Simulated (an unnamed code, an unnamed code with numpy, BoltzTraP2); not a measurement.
# Carriers in ZnO (zincite), part 3 of 3

Aim: where do the bands of ZnO (zincite) have their extrema, how heavy are electrons and holes, and what Seebeck coefficient follows?

unnamed code; DFT PBE, scalar-relativistic, plane waves, PAW.

So far, gap on the ground-state mesh (eV): step 2 (a first look on a coarse mesh) 0.803; step 3 (the cell as tabulated) 0.804; step 4 (bands over the whole zone) 0.804; step 5 (effective masses) 0.804.

### Step 7. The same bands in BoltzTraP2

A public code on the same bands checks the own sums.

This step: DFT PBE, scalar-relativistic, plane waves, PAW; rigid bands, constant relaxation time (BoltzTraP2 26.3.1).

On the command line:

```sh
> btp2 -vv -n 4 interpolate -m 3 -e -0.1 -E 0.1 boltztrap.boltztrap
> btp2 -vv -n 4 integrate interpolation.bt2 300:801:250
```

Numbers of over 12 decimals in the logs are rounded to 6 here.

Output:

```text
[... loader messages cut ...]
INFO    │ successfully loaded a VASP calculation
INFO    │ Fermi energy: 0.280280
INFO    │ Number of independent second-order linear response tensors: 2
INFO    │ Nvalence (before BANDANA) = 36.0
INFO    │ BANDANA output
INFO    │ 12 0.116070 0.183528 True
INFO    │ 13 0.127321 0.238362 True
INFO    │ 14 0.134255 0.251110 True
INFO    │ 15 0.166392 0.262291 True
INFO    │ 16 0.195479 0.265513 True
INFO    │ 17 0.200255 0.265513 True
INFO    │ 18 0.295043 0.560333 True
INFO    │ Nvalence (after BANDANA chops off low and high lying bands) = 12.0
INFO    │ there are 427 irreducible k points in the input
INFO    │ 1281 irreducible k points have been requested
INFO    │ 24 unique rotations
INFO    │ 30744 total k points in the sphere
INFO    │ 1552 irreducible k points have been generated
INFO    │ the interpolation took 0.505 s
INFO    │ about to save the results to <dir>
INFO    │ saving the results took 0.0625 s
INFO    │ successfully loaded a BT2 calculation
INFO    │ Fermi energy: 0.280280
INFO    │ sucessfully loaded interpolation.bt2
INFO    │ rebuilding the bands took 0.276 s
INFO    │ computing the DOS took 0.237 s
INFO    │ smoothing the DOS took 0.00057 s
INFO    │ Temperatures: [300. 550. 800.]
INFO    │ Fermi level from DFT: 0.280280
INFO    │ Refined Fermi level: 0.280231
INFO    │ Intrinsic chemical potential for each T: [0.28023062 0.28023062 0.28023062]
INFO    │ Chemical potentials: [0.13952623 0.14000078 0.14047533 0.14094988 0.14142444 0.14189899
INFO    │  ...
INFO    │ computing the FD moments took 0.24 s
INFO    │ trace output file: interpolation.trace
INFO    │ conductivity/seebeck output file: interpolation.condtens
INFO    │ Hall coefficient output file: interpolation.halltens
INFO    │ JSON output file: interpolation.btj
```

Elapsed: 4.7 s, on 4 threads of Arm Neoverse V2, shared host; peak memory 0.48 GiB; 5.2 s of CPU time.

Resolved: 1.6 or more steps of the interpolation mesh to the thermal or Fermi wavevector, and some 400 points in the thermal shell; interpolated between the rows of .condtens and .halltens to the stated doping; y agrees with x. Transport, by row:

| T (K) | doping (cm^-3, + holes) | mu - E_VBM (eV) | S x (uV/K) | S z (uV/K) | sigma/tau x (1/(Ω m s)) | sigma/tau z (1/(Ω m s)) | kappa_e/tau x (W/(m K s)) | kappa_e/tau z (W/(m K s)) | R_H xyz, B along z (cm³/C) | resolved by the mesh |
| --- | --- | --- | --- | --- | --- | --- | --- | --- | --- | --- |
| 300 | -1.00e21 | 1.97 | -6.9 | -13.8 | 6.14e19 | 5.60e19 | 4.35e14 | 4.99e14 | -0.00609 | no |
| 300 | -3.00e20 | 1.47 | -11.6 | -16.9 | 2.52e19 | 2.51e19 | 1.72e14 | 1.85e14 | -0.0205 | no |
| 300 | -1.00e20 | 1.185 | -43.5 | -33.7 | 9.80e18 | 1.27e19 | 8.24e13 | 6.86e13 | -0.0678 | no |
| 300 | -3.00e19 | 0.9975 | -38.1 | -50.7 | 3.92e18 | 4.75e18 | 2.94e13 | 2.22e13 | -0.216 | no |
| 300 | -1.00e19 | 0.8998 | -107.3 | -75.2 | 1.41e18 | 1.48e18 | 1.00e13 | 1.14e13 | -0.676 | no |
| 300 | -1.00e18 | 0.7975 | -237.5 | -300.3 | 1.88e17 | 1.43e17 | 9.42e11 | 5.24e11 | -5.67 | no |
| 300 | 1.00e18 | 0.1261 | 630.7 | 650 | 1.65e16 | 1.02e16 | 9.02e10 | 6.42e10 | 12.1 | yes |
| 300 | 1.00e19 | 0.066 | 432.8 | 452.3 | 1.64e17 | 1.02e17 | 9.09e11 | 6.47e11 | 1.21 | yes |
| 300 | 3.00e19 | 0.0363 | 339.2 | 359.1 | 4.92e17 | 3.08e17 | 2.75e12 | 1.95e12 | 0.4 | yes |
| 300 | 1.00e20 | 6.00e-4 | 239.9 | 260.2 | 1.61e18 | 1.03e18 | 9.42e12 | 6.66e12 | 0.115 | yes |
| 300 | 3.00e20 | -0.0398 | 160.4 | 179.1 | 4.58e18 | 3.11e18 | 2.89e13 | 2.08e13 | 0.0334 | yes |
| 300 | 1.00e21 | -0.1056 | 95.9 | 108 | 1.39e19 | 1.07e19 | 9.46e13 | 7.26e13 | 0.00824 | yes |
| 550 | -1.00e21 | 1.967 | -17.9 | -22 | 6.01e19 | 6.10e19 | 7.85e14 | 8.56e14 | -0.00622 | yes |
| 550 | -3.00e20 | 1.466 | -31.5 | -30 | 2.45e19 | 2.52e19 | 3.26e14 | 3.41e14 | -0.021 | no |
| 550 | -1.00e20 | 1.177 | -53.5 | -52.5 | 1.04e19 | 1.12e19 | 1.38e14 | 1.31e14 | -0.0637 | no |
| 550 | -3.00e19 | 0.9862 | -96.3 | -94.8 | 3.87e18 | 4.05e18 | 4.68e13 | 4.55e13 | -0.211 | no |
| 550 | -1.00e19 | 0.8792 | -160.9 | -161.1 | 1.42e18 | 1.44e18 | 1.60e13 | 1.64e13 | -0.642 | no |
| 550 | -1.00e18 | 0.7394 | -331.1 | -349.1 | 1.56e17 | 1.48e17 | 1.68e12 | 1.40e12 | -6.28 | no |
| 550 | 1.00e18 | 0.2788 | 721.9 | 742.8 | 1.47e16 | 1.06e16 | 1.79e11 | 1.42e11 | 10.1 | yes |
| 550 | 1.00e19 | 0.1693 | 525.2 | 546.5 | 1.47e17 | 1.06e17 | 1.60e12 | 1.24e12 | 1.01 | yes |
| 550 | 3.00e19 | 0.1164 | 431.3 | 452.4 | 4.40e17 | 3.19e17 | 4.80e12 | 3.74e12 | 0.335 | yes |
| 550 | 1.00e20 | 0.0564 | 330 | 350.7 | 1.46e18 | 1.06e18 | 1.60e13 | 1.25e13 | 0.0986 | yes |
| 550 | 3.00e20 | -0.0037 | 242.2 | 261.3 | 4.28e18 | 3.21e18 | 4.81e13 | 3.80e13 | 0.0314 | yes |
| 550 | 1.00e21 | -0.0863 | 157.8 | 172.4 | 1.36e19 | 1.09e19 | 1.58e14 | 1.30e14 | 0.00874 | yes |
| 800 | -1.00e21 | 1.962 | -27.1 | -29.4 | 5.95e19 | 6.18e19 | 1.15e15 | 1.21e15 | -0.00628 | yes |
| 800 | -3.00e20 | 1.458 | -46.6 | -45 | 2.43e19 | 2.51e19 | 4.64e14 | 4.79e14 | -0.021 | yes |
| 800 | -1.00e20 | 1.166 | -74.4 | -75.1 | 1.03e19 | 1.07e19 | 1.86e14 | 1.88e14 | -0.0635 | no |
| 800 | -3.00e19 | 0.9664 | -132.9 | -133 | 3.72e18 | 3.81e18 | 6.09e13 | 6.25e13 | -0.212 | no |
| 800 | -1.00e19 | 0.8462 | -206.2 | -208.2 | 1.34e18 | 1.36e18 | 2.11e13 | 2.12e13 | -0.641 | no |
| 800 | -1.00e18 | 0.6671 | -380.6 | -389.6 | 1.48e17 | 1.47e17 | 3.25e12 | 2.92e12 | -6.08 | no |
| 800 | 1.00e18 | 0.4464 | 341.9 | 281.2 | 2.08e16 | 1.76e16 | 7.56e12 | 7.14e12 | -8.93 | yes |
| 800 | 1.00e19 | 0.2904 | 577 | 594.1 | 1.39e17 | 1.10e17 | 3.26e12 | 2.90e12 | 0.902 | yes |
| 800 | 3.00e19 | 0.214 | 488.8 | 507.5 | 4.15e17 | 3.28e17 | 6.89e12 | 5.74e12 | 0.312 | yes |
| 800 | 1.00e20 | 0.1288 | 387.1 | 405.6 | 1.38e18 | 1.09e18 | 2.19e13 | 1.80e13 | 0.0933 | yes |
| 800 | 3.00e20 | 0.0469 | 296.2 | 313.6 | 4.09e18 | 3.29e18 | 6.51e13 | 5.41e13 | 0.0306 | yes |
| 800 | 1.00e21 | -0.0565 | 203.3 | 217.8 | 1.33e19 | 1.11e19 | 2.15e14 | 1.83e14 | 0.0089 | yes |

Where its mesh resolves the carriers it lies within 2 µV/K of the own sums, in the mean over directions.

### Step 8. Transport again, with the gap or the interpolation changed

A gap that is too small overstates the minority carriers when hot, so the conduction bands are shifted up rigidly.

This step: DFT PBE, scalar-relativistic, plane waves, PAW (unnamed code with numpy post-processing).

This step gave:

```
gap used : 3.4 eV
```

Mean of the diagonal. The Seebeck coefficient by n-type doping:

| n-type doping (cm^-3) | 300 K (μV/K) | 600 K (μV/K) | 900 K (μV/K) |
| --- | --- | --- | --- |
| 1.0e17 | -449 | -547 | -608 |
| 1.0e18 | -256 | -350 | -410 |
| 3.0e18 | - | -260 | -318 |
| 1.0e19 | -97.6 | -170 | -222 |
| 3.0e19 | -54.3 | -104 | -146 |
| 1.0e20 | -28.6 | -57 | -84.4 |
| 3.0e20 | -16.4 | -33.6 | -50.6 |
| 1.0e21 | -10.2 | - | - |

Mean of the diagonal. Seebeck coefficient against p-type doping:

| p-type doping (cm^-3) | 300 K (μV/K) | 600 K (μV/K) | 900 K (μV/K) |
| --- | --- | --- | --- |
| 1.0e17 | 836 | 944 | 1005 |
| 1.0e18 | 638 | 745 | 807 |
| 3.0e18 | 544 | 651 | 712 |
| 1.0e19 | 440 | 547 | 608 |
| 3.0e19 | 347 | 453 | 514 |
| 1.0e20 | 248 | 351 | 411 |
| 3.0e20 | 167 | 262 | 319 |
| 1.0e21 | 101 | 174 | 223 |

Settings: bands on 24×24×12 points, 2657 star functions (5 a point), sums on 135×135×72; conduction bands shifted by 2.60 eV, to a gap of 3.40 eV (a typed value near the measured gaps).

For p-type 1e18 cm⁻³ at 900 K the Seebeck coefficient goes from -76 to 807 µV/K.

### Step 9. What came out

| Property | Result |
| --- | --- |
| gap | 0.804 eV, direct |
| valence-band maximum | Γ |
| conduction-band minimum | Γ |
| electron masses (mₑ) | 0.145, 0.145, 0.148 |
| hole masses along [100], from the top branch down (mₑ) | 2.21, 0.161, 2.24 |
| hole masses along [001], from the top branch down (mₑ) | 2.92, 2.92, 0.163 |
| Seebeck coefficient at 300 K, n-type 1e19 cm⁻³ (x, y, z) | -97, -97, -99 µV/K |
| Seebeck coefficient at 300 K, p-type 1e19 cm⁻³ (x, y, z) | 434, 434, 452 µV/K |

In words: ZnO (zincite) has a direct gap of 0.80 eV at this level, from Γ to Γ, with conductivity masses of 0.15 mₑ (from the curvature) for electrons and 2.0 mₑ (thermal average) for holes. The conduction valley is nearly isotropic. The valence top is 2-fold degenerate, so holes have several branches whose masses depend on direction. At 1e20 cm⁻³ and 300 K the power factor over τ is larger for holes, by a factor of 9.7; equal relaxation times are assumed, which favours heavy bands. At low doping and high temperature, carriers excited across this gap cut the Seebeck coefficient and raise the Lorenz number. BoltzTraP2 and the finer own interpolation differ by 1 µV/K in the median over 6 shared points, 2 at most. In a two-band k·p picture mₑ/m* = 1 + E_P/E_g, which gives a Kane energy of 5 eV: the mass scales with the gap, so a level that opens the gap makes the electrons heavier. Between 1e17 and 1e18 cm⁻³ the Seebeck coefficient of holes falls by 198 µV/K, the (k/e) ln 10 = 198 µV/K a decade of a non-degenerate gas. Semilocal functionals usually give gaps that are too small, and light masses that are too light along with them. The cell is held at the given size, where this functional leaves a pressure of 4.9 GPa; gaps, masses and elastic constants belong to that cell. Heavy hole masses rest on level differences of a few meV, which the changing plane-wave count disturbs at this cutoff; they can be off by a quarter.

Comparison with the measured values:

```
                  quantity  measured              PBE
band gap (direct gap) (eV)       3.4  0.80 (-2.60 eV)
```

Measured values from arxiv:0805.4641 (2008).

**Verdict.** The band gap is off by -2.60 eV: a clear miss. Local and semilocal functionals usually give gaps below the measured ones. Zero-point and thermal motion shift the measured gap.

[Launcher and loader lines and one remark on files are left out of these logs.]

[Logs are printed without paths, hosts, clocks, repeated set-up lines and the standing remarks that a program may print on its own settings, such as how far it seeks lower states.]

[Hosts, paths, dates, database ids (printed as entryN), source tags and the programs' standing remarks are cut or masked in the printed files.]
